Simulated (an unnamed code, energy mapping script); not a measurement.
# EuO in the rock-salt structure: J from the energies of magnetic orders, part 2 of 2

How strongly do the moments of EuO in the rock-salt structure couple under PBEsol+U (7.8 eV)? The plan is to run several orders and fit a Heisenberg model.

PBEsol with U = 7.8 eV on Eu f; plane waves, collinear spin, no spin–orbit coupling.

So far. Step 4 (Compensated +− start in cell A (4 atoms)): The run ends antiferromagnetic, 17.60 meV a magnetic atom above the parallel order of its cell. Step 5 (Order 3: parallel, cell B of 4 atoms): The run ends ferromagnetic. For each magnetic atom its energy differs from the parallel run of the first cell by -0.21 meV, an error that one common reference would have brought in.

### Step 6. Order 4: compensated +−, cell B of 4 atoms

This order reverses 6 of the 12 neighbours at 3.67 Å and 6 of the 6 neighbours at 5.18 Å, counted for an average magnetic atom.

Contents of input.yaml:

```yaml
crystal:
  lattice:
    - [0.0, -2.592559997, -2.592559997]
    - [-2.592559997, 0.0, -2.592559997]
    - [2.592559997, 2.592559997, -5.1851199941]
  atoms:
    - { symbol: Eu, position: [0.5, 0.5, 0.5], spin: 7.0 }
    - { symbol: Eu, position: [0.0, 0.0, 0.0], spin: -7.0 }
    - { symbol: O, position: [0.75, 0.75, 0.75] }
    - { symbol: O, position: [0.25, 0.25, 0.25] }
magnetization:
  spin_polarized: true
kpoints:
  mp_grid: { grid: [8, 8, 8] }
hamiltonian:
  xc: pbesol
  hubbard: { sites: [{ species: Eu, l: f, u_eff: 7.8 }] }
scf:
  occupations: { method: fermi_dirac, width: 0.04 }
output:
  eigenvalues: true
```

Launch:

```sh
$ dft run input.yaml --threads 1 --pin off --max-ram 3072MiB --backend cpu --events-out ev --progress --plain --runs-dir out
```

Numbers of over 12 decimals in the logs are rounded to 6 here.

Output:

```text
[...]
Crystal: 4 atoms, lattice volume = 69.702 Å³
Basis set: ecut = 420 eV, 1401 PW (Γ)
Bands: 39, of which v1, the nominal top of the filled ones, is band 23 counted from 1 (22 counted from 0)
Symmetry: 12 space group operations
[...]
k-points: 65 of 512
[...]
k-point 1 ↑: bands = [... 19 lower, 10.5983, 11.1432, 11.2052, 11.2052, 13.7208, 15.5650, 15.8173, 15.8173, ... 12 higher]
  k-point 2 ↑: bands = [... 19 lower, 10.5983, 11.0268, 11.1223, 11.1223, 14.2672, 15.4644, 16.0309, 16.0309, ... 12 higher]
  k-point 64 ↓: bands = [... 19 lower, 10.5457, 10.5514, 10.5772, 10.6884, 14.4547, 16.0257, 16.4366, 17.7772, ... 12 higher]
Occupation matrices written to <dir>
[key lines of the parts left out:]
SCF converged after 14 iterations (8 of them in the search for the orbital order of the open f shells)
Magnetization: -0.0000 μB (23.0000 up, 23.0000 down)
Free energy (F): -18455.789730 eV
Fermi energy:    12.044602 eV
```

It took 91 s on 1 thread of Arm Neoverse V2, shared host; peak memory 0.6 GiB.

The run ends antiferromagnetic, 15.41 meV a magnetic atom above the parallel order of its cell.

### Step 7. Order 5: parallel, cell C of 6 atoms

A new cell needs its own zero of energy.

input.yaml, the sections that differ from step 6:

```yaml
crystal:
  lattice:
    - [0.0, 2.592559997, 2.592559997]
    - [0.0, 2.592559997, -2.592559997]
    - [-7.7776799911, -2.592559997, 0.0]
  atoms:
    - { symbol: Eu, position: [0.0, 0.0, 0.0], spin: 7.0 }
    - { symbol: Eu, position: [0.333333333, 0.333333333, 0.666666667], spin: 7.0 }
    - { symbol: Eu, position: [0.666666667, 0.666666667, 0.333333333], spin: 7.0 }
    - { symbol: O, position: [0.833333333, 0.833333333, 0.666666667] }
    - { symbol: O, position: [0.166666667, 0.166666667, 0.333333333] }
    - { symbol: O, position: [0.5, 0.5, 0.0] }
kpoints:
  mp_grid: { grid: [7, 7, 7] }
# magnetization, hamiltonian, scf, output: as in step 6
```

Output:

```text
[...]
Crystal: 6 atoms, lattice volume = 104.553 Å³
Basis set: ecut = 420 eV, 2061 PW (Γ)
Bands: 57, of which v1, the nominal top of the filled ones, is band 35 counted from 1 (34 counted from 0)
Symmetry: 48 space group operations
[...]
k-points: 40 of 343
[...]
k-point 1 ↑: bands = [... 31 lower, 10.4261, 10.4261, 10.4437, 10.5518, 10.5518, 10.5527, 10.5863, 11.3327, ... 18 higher]
  k-point 2 ↑: bands = [... 31 lower, 10.4438, 10.4438, 10.4652, 10.5324, 10.5324, 10.5356, 10.6982, 11.2597, ... 18 higher]
  k-point 39 ↓: bands = [... 31 lower, 18.8326, 20.4605, 20.5100, 21.0253, 21.0253, 21.3371, 21.3372, 21.4501, ... 18 higher]
Occupation matrices written to <dir>
[key lines of the parts left out:]
SCF converged after 26 iterations (20 of them in the search for the orbital order of the open f shells)
Magnetization: 21.0000 μB (45.0000 up, 24.0000 down)
Free energy (F): -27683.730563 eV
Fermi energy:    12.053990 eV
```

It took 15 min on 1 thread; peak memory 0.73 GiB.

The run ends ferromagnetic. For each magnetic atom its energy differs from the parallel run of the first cell by -0.13 meV, an error that one common reference would have brought in.

### Step 8. Run 6 (uncompensated ++−; cell C, 6 atoms)

This order reverses 5.33 of the 12 neighbours at 3.67 Å and 1.33 of the 6 neighbours at 5.18 Å, counted for an average magnetic atom.

input.yaml: that of step 7 with these lines changed.

```diff
@@ -8,3 +8,3 @@
     - { symbol: Eu, position: [0.333333333, 0.333333333, 0.666666667], spin: 7.0 }
-    - { symbol: Eu, position: [0.666666667, 0.666666667, 0.333333333], spin: 7.0 }
+    - { symbol: Eu, position: [0.666666667, 0.666666667, 0.333333333], spin: -7.0 }
     - { symbol: O, position: [0.833333333, 0.833333333, 0.666666667] }
```

Output:

```text
[...]
Crystal: 6 atoms, lattice volume = 104.553 Å³
Basis set: ecut = 420 eV, 2061 PW (Γ)
Bands: 57, of which v1, the nominal top of the filled ones, is band 35 counted from 1 (34 counted from 0)
Symmetry: 16 space group operations
[...]
k-points: 40 of 343
[...]
k-point 1 ↑: bands = [... 31 lower, 10.6362, 10.6362, 11.2758, 11.3389, 11.3389, 11.4956, 11.4956, 12.8850, ... 18 higher]
  k-point 2 ↑: bands = [... 31 lower, 10.6144, 10.6144, 11.0984, 11.3459, 11.3459, 11.4701, 11.4701, 12.7378, ... 18 higher]
  k-point 39 ↓: bands = [... 31 lower, 13.0570, 14.3695, 14.9254, 17.2620, 17.2875, 17.5977, 18.2175, 18.7849, ... 18 higher]
Occupation matrices written to <dir>
[key lines of the parts left out:]
SCF converged after 14 iterations (8 of them in the search for the orbital order of the open f shells)
Magnetization: 7.0000 μB (38.0000 up, 31.0000 down)
Free energy (F): -27683.693644 eV
Fermi energy:    12.106530 eV
```

Run time: 2.7 min. Hardware: 1 thread; peak memory 0.72 GiB.

The run ends ferrimagnetic, 12.31 meV a magnetic atom above the parallel order of its cell.

### Step 9. Mapping onto a Heisenberg model

Each energy difference is a sum of couplings weighted by the pairs that the order reverses. A few near shells are fitted to the differences by least squares. Energies are those extrapolated to zero occupation width, not the free energies F.

The orders side by side; each is measured from the parallel order in the same cell and on the same mesh:

```
                      order  atoms  energy (meV a magnetic atom)  moments (μB)  moments kept as typed  opposed neighbours at 3.67, 5.18 Å
         parallel in cell A      4                          0.00          6.77                    yes                                0, 0
   compensated +− in cell A      4                         17.60          6.76                    yes                                8, 0
         parallel in cell B      4                          0.00          6.77                    yes                                0, 0
   compensated +− in cell B      4                         15.41          6.77                    yes                                6, 6
         parallel in cell C      6                          0.00          6.77                    yes                                0, 0
uncompensated ++− in cell C      6                         12.31  6.76 to 6.77                    yes                          5.33, 1.33
```

Couplings from the energies, with E = −Σ J e·e over ordered pairs:

```
 pair  distance (Å)  neighbours  J (meV)
Eu–Eu          3.67          12     1.10
Eu–Eu          5.18           6    0.183
```

Adding the shell at 6.35 Å gives 1.1, 0.18 and 0.0077 meV and a mean-field temperature of 111 K, an exact solve that tests nothing.

The script's first fit took in one more shell; these couplings, and the temperatures drawn from them, were computed anew from the same energies.

In mean field these couplings order at 111 K, at q = 0 (the pattern repeats with the chemical cell).

### Step 10. Monte Carlo

Mean field ignores fluctuations and overstates the ordering temperature, so the model is also sampled. The heat capacity peaks where order sets in.

Classical unit spins with these couplings on 8×8×6 copies of a cell that holds the lowest order (768 spins), heat-bath sweeps, cooled from random directions, 300 sweeps to settle and 900 measured at each temperature.

```
T (K)  order along the lowest pattern  net moment  heat capacity (k_B a spin)
 13.3                            0.95        0.95                        0.88
 24.7                            0.90        0.90                        1.06
 36.2                            0.85        0.85                        1.03
 47.6                            0.79        0.79                        1.27
 59.0                            0.72        0.72                        1.39
 70.5                            0.63        0.63                        1.75
 76.2                            0.56        0.56                        1.75
 81.9                            0.48        0.48                        2.46
 87.6                            0.38        0.38                        2.08
 99.0                            0.18        0.18                        1.10
  110                            0.10        0.10                        0.40
  122                            0.08        0.08                        0.24
```

The smoothed heat capacity peaks at 82.7 K.

### Step 11. Summary of results

- lowest order tried: parallel
- largest fitted value, Eu–Eu at 3.67 Å: 1.10 meV
- ordering temperature, mean field: 111 K
- heat-capacity peak, Monte Carlo: 82.7 K

Of the orders tried, EuO in the rock-salt structure prefers parallel moments under PBEsol+U (7.8 eV), and the heat capacity of the fitted model peaks near 83 K (Monte Carlo, classical spins). The largest fitted coupling is the Eu–Eu pair at 3.67 Å, ferromagnetic at 1.1 meV, across a ligand at about 90°. The orders also reverse pairs at 6.35 and 7.33 Å, which are not fitted, so the fitted values hold their part too. With 3 differences for 2 couplings the fit misses by 0.063 meV at most, a small part of the spread. Taking in the shell at 6.35 Å as well gives 1.1, 0.18 and 0.0077 meV and a mean-field temperature of 111 K. The shorter fit, which has an equation to spare, is the one used. In the fitted orders moments change by up to 0.17 % against the parallel run of the same cell, so their size stays put. Monte Carlo puts the peak at 0.75 of the mean-field temperature, since mean field leaves out fluctuations. In tests on simple cubic and body-centred models such peaks lay 5 to 6 % under the bulk value. The parallel order holds 7 μB a magnetic atom, spin 3.5; the common factor (S+1)/S would raise the classical 82.7 K to 106 K, a correction that often overshoots. The classical value and the one scaled by (S+1)/S differ by a factor of 1.3, so closeness of either to the measured temperature is partly a matter of convention. The cell was built from a prototype and relaxed; a distortion that needs a larger cell, or another structure that the compound may prefer, is not captured.

Computed beside measured:

| quantity | measured | PBE (U 6.9 eV) | PBEsol+U (7.8 eV), Monte Carlo | PBEsol+U (7.8 eV), Monte Carlo × (S+1)/S |
| --- | --- | --- | --- | --- |
| lattice constant a (Å) | 5.144 | 5.185 (+0.8 %) | - | - |
| ordering temperature (spin model) (K) | 69 | - | 83 (+19.9 %) | 106 (+54.1 %) |

Measured values from arxiv:0903.1632 (2009) and arxiv:1611.07465 (2016).

How well it matches: The lattice constant a is off by +0.8 %. The ordering temperature is off by +19.9 % at PBEsol+U (7.8 eV), Monte Carlo: fair agreement. The grades are ours: good and fair within 0.7 and 1.5 % for the lattice constant a. For lattice constants the calculation has a static lattice, without zero-point motion or thermal expansion (measured at up to 300 K).

[Logs and program files are shortened in this print: banners, set-up blocks, solver, clock and traceback lines can be left out without a mark of their own.]

[Logs are printed without paths, hosts, clocks, repeated set-up lines and the standing remarks that a program may print on its own settings, such as how far it seeks lower states.]

[Hosts, paths, dates, database ids (printed as entryN), source tags and the programs' standing remarks are cut or masked in the printed files.]

[Where a cell is said to come from a database of computed structures, the database is the Materials Project.]
